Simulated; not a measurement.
# Magnetic state of MnS (Browneite) in F-43m, not its usual structure from several starts, part 2 of 2

Wanted: the moments of MnS (Browneite) in F-43m, not its usual structure and the energy of each order that was tried.

Plane-wave spin-polarised DFT; first run at PBEsol with U = 4 eV on Mn d; each input names its own settings.

So far, largest site moment (μB): step 2 (run 1 (ferro +)) 4.34; step 3 (order 2, typed as antiferro q=(0,0,1/2) +−) 4.29; step 4 (run 3 (antiferro q=(0,1/2,1/2) +−)) 4.27.

## (5) Run 4 (antiferro q=(0,0,1/2) +−)

Level of this step: PBEsol with U = 4 eV on Mn d; plane-wave spin-polarised DFT, collinear, default PAW files, self-consistent single point.

The same order again, its shells started from the orbital state of the lowest run.

File input.yaml:

```yaml
crystal:
  lattice:
    - [0.0, 2.8, 2.8]
    - [2.8, 0.0, 2.8]
    - [5.6, 5.6, 0.0]
  atoms:
    - { symbol: Mn, position: [0.0, 0.0, 0.0], spin: 4.5 }
    - { symbol: Mn, position: [0.0, 0.0, 0.5], spin: -4.5 }
    - { symbol: S, position: [0.25, 0.25, 0.125] }
    - { symbol: S, position: [0.25, 0.25, 0.625] }
magnetization:
  spin_polarized: true
kpoints:
  mp_grid: { grid: [10, 10, 5] }
hamiltonian:
  xc: pbesol
  hubbard:
    occupation_matrices:
      a0_more:
        matrix:
          - [0.9955, 0.0, 0.0, -0.0001, 0.0]
          - [0.0, 0.9902, 0.0, 0.0, 0.0]
          - [0.0, 0.0, 0.9887, 0.0, 0.0]
          - [-0.0001, 0.0, 0.0, 0.9956, 0.0]
          - [0.0, 0.0, 0.0, 0.0, 0.9902]
      a0_less:
        matrix:
          - [0.0317, 0.0, 0.0, 0.0017, 0.0]
          - [0.0, 0.0833, 0.0, 0.0, 0.0]
          - [0.0, 0.0, 0.0902, 0.0, 0.0]
          - [0.0017, 0.0, 0.0, 0.0297, 0.0]
          - [0.0, 0.0, 0.0, 0.0, 0.0833]
    sites:
      - { site: 0, l: d, u_eff: 4.0, starting_ns: [{ spin: up, occupation_matrix: a0_more }, { spin: down, occupation_matrix: a0_less }] }
      - { site: 1, l: d, u_eff: 4.0, starting_ns: [{ spin: up, occupation_matrix: a0_less }, { spin: down, occupation_matrix: a0_more }] }
scf:
  occupations: { method: fermi_dirac, width: 0.02 }
  lower_state_search: "off"
checkpoint:
  write: ground.run
  compress: false
  write_wavefunctions: false
  write_every: 100000
```

Run with:

```console
$ dft run input.yaml --threads 4 --pin off --max-ram 8192MiB --backend cpu --events-out ev --progress --plain --runs-dir out
```

Numbers of over 12 decimals in the logs are rounded to 6 here.

Log:

```text
[...]
Crystal: 4 atoms, lattice volume = 87.808 Å³
Basis set: ecut = 420 eV, 1731 PW (Γ)
Bands: 31, of which v1, the nominal top of the filled ones, is band 21 counted from 1 (20 counted from 0)
Symmetry: 1 space group operations
k-points: 252 of 500 (time reversal used)
[...]
Starting moments: Σ|m| = 9 μB on 2 of 4 sites
[...]
Free energy (F): -9507.372682 eV
[...]
Internal energy: -9507.372682 eV  (E = F + TS)
E sigma→0 (E₀):  -9507.372682 eV
Fermi energy:    7.576682 eV
[...]
--- Specified on-site occupations, and those of the state reported ---
  electrons in the specified blocks: 10.5568 specified, 10.5385 found
[...]
Occupation matrices written to <dir>
[key lines of the parts left out:]
SCF converged after 13 iterations
Magnetization: 0.0000 μB (21.0000 up, 21.0000 down)
```

It took 24 s on 4 threads of Arm Neoverse V1, shared host; peak memory 1.1 GiB; 94 s of CPU time.

The run ends antiferromagnetic, with moments up to 4.29 μB, 38.6 meV an atom below the first run in free energy.

It ends on the same state as the earlier run of this order.

## (6) Run 5 (ferro +)

An open shell under U can end in several orbital states, so this order is run again from the occupation matrices of the lowest run so far.

input.yaml, as its differences from that of step 5:

```diff
@@ -4,8 +4,6 @@
     - [2.8, 0.0, 2.8]
-    - [5.6, 5.6, 0.0]
+    - [2.8, 2.8, 0.0]
   atoms:
     - { symbol: Mn, position: [0.0, 0.0, 0.0], spin: 4.5 }
-    - { symbol: Mn, position: [0.0, 0.0, 0.5], spin: -4.5 }
-    - { symbol: S, position: [0.25, 0.25, 0.125] }
-    - { symbol: S, position: [0.25, 0.25, 0.625] }
+    - { symbol: S, position: [0.25, 0.25, 0.25] }
 magnetization:
@@ -13,3 +11,3 @@
 kpoints:
-  mp_grid: { grid: [10, 10, 5] }
+  mp_grid: { grid: [10, 10, 10] }
 hamiltonian:
@@ -34,3 +32,2 @@
       - { site: 0, l: d, u_eff: 4.0, starting_ns: [{ spin: up, occupation_matrix: a0_more }, { spin: down, occupation_matrix: a0_less }] }
-      - { site: 1, l: d, u_eff: 4.0, starting_ns: [{ spin: up, occupation_matrix: a0_less }, { spin: down, occupation_matrix: a0_more }] }
 scf:
```

Log:

```text
[...]
Crystal: 2 atoms, lattice volume = 43.904 Å³
Basis set: ecut = 420 eV, 869 PW (Γ)
Bands: 17, of which v1, the nominal top of the filled ones, is band 11 counted from 1 (10 counted from 0)
Symmetry: 4 space group operations
k-points: 171 of 1000 (time reversal used)
[...]
Starting moments: Σ|m| = 4.5 μB on 1 of 2 sites
[...]
Per-site moments (μB) at R_I (Å): [(4.341837, 1.000259), (0.047847, 1.000259)]
Free energy (F): -4753.609151 eV
[...]
Internal energy: -4753.609151 eV  (E = F + TS)
E sigma→0 (E₀):  -4753.609151 eV
Fermi energy:    7.674140 eV
[...]
--- Specified on-site occupations, and those of the state reported ---
  electrons in the specified blocks: 5.2784 specified, 5.2379 found
[...]
Occupation matrices written to <dir>
[key lines of the parts left out:]
SCF converged after 11 iterations
Magnetization: 5.0000 μB (13.0000 up, 8.0000 down)
```

Wall time 8.3 s (4 threads); peak memory 0.56 GiB; 31 s of CPU time.

The run ends ferromagnetic, with moments up to 4.34 μB.

It ends on the same state as the earlier run of this order.

## (7) Ranking

Lowest of the starts tried; no proof of the ground state. Ranking, by row:

```
               typed order        final state  order kept  energy over the lowest (meV an atom)  energy (meV a magnetic atom)  largest moment (μB)  net moment (μB a cell)  atoms
antiferro q=(0,1/2,1/2) +-  antiferromagnetic         yes                                     0                             0                4.269                       0      4
  antiferro q=(0,0,1/2) +-  antiferromagnetic         yes                                 11.57                         23.14                4.286                       0      4
                   ferro +      ferromagnetic         yes                                 50.17                         100.3                4.342                       5      2
```

## (8) Do the couplings give these energies?

Couplings from a run on the lowest state (constrained moments), the nearest shells, then any above a tenth of the largest J:

```
 pair  distance (Å)  mean J (meV)  range within the shell (meV)
Mn–Mn          3.96         -5.82                          0.20
Mn–Mn          5.60       -0.0848                         0.054
Mn–Mn          6.86        0.0345                             0
Mn–Mn          7.92        0.0151                         0.019
Mn–Mn          8.85       -8.4e-4                             0
Mn–Mn          9.70        5.6e-4                             0
Mn–Mn         10.48       -2.6e-4                             0
```

With E = −Σ J e·e over ordered pairs, summed pair by pair out to 11.20 Å, the orders cost (meV a magnetic atom):

| typed order | self-consistent | from the couplings |
| --- | --- | --- |
| antiferro q=(0,1/2,1/2) +- | 0.0 | 0.0 |
| antiferro q=(0,0,1/2) +- | 23.1 | 21.0 |
| ferro + | 100.3 | 91.0 |

## (9) Results

| Property | Result |
| --- | --- |
| lowest state found | antiferromagnetic (typed antiferro q=(0,1/2,1/2) +−) |
| largest site moment in that state | 4.27 μB |
| net moment a cell in that state | 0 μB |
| next state | antiferromagnetic, 23.1 meV a magnetic atom higher |

Of the runs that finished, the antiferromagnetic state from the start «antiferro q=(0,1/2,1/2) +−» lies lowest, with moments up to 4.27 μB, 23 meV a magnetic atom below the next, another antiferromagnetic state. The moments on Mn change by no more than 2 % between the orders, so they keep their size. A coupling run on the lowest state with moments reads a negative rotation (-4.2 meV a cell at q = (-0.50, 0.40, -0.10) of its cell, a point of a coarse mesh), so another order, collinear or not, may lie lower; for orders in the ranking the self-consistent energies outweigh this reading. The couplings rank the orders as the self-consistent runs do; the largest miss is 9.34 meV, on an order at 100 meV.

Caveats: Only 3 distinct collinear end states were compared; further patterns, canted and longer-period orders are not in the ranking. The cell is a database entry; whether it is the phase that this substance takes at low temperature was not checked, so the results belong to this structure alone. The program's own search for lower states was off in the run that this rests on.

[Logs and program files are shortened in this print: banners, set-up blocks, solver, clock and traceback lines can be left out without a mark of their own.]

[Logs are printed without paths, hosts, clocks, repeated set-up lines and the standing remarks that a program may print on its own settings, such as how far it seeks lower states.]

[Hosts, paths, dates, database ids (printed as entryN), source tags and the programs' standing remarks are cut or masked in the printed files.]

[Where a cell is said to come from a database of computed structures, the database is the Materials Project.]
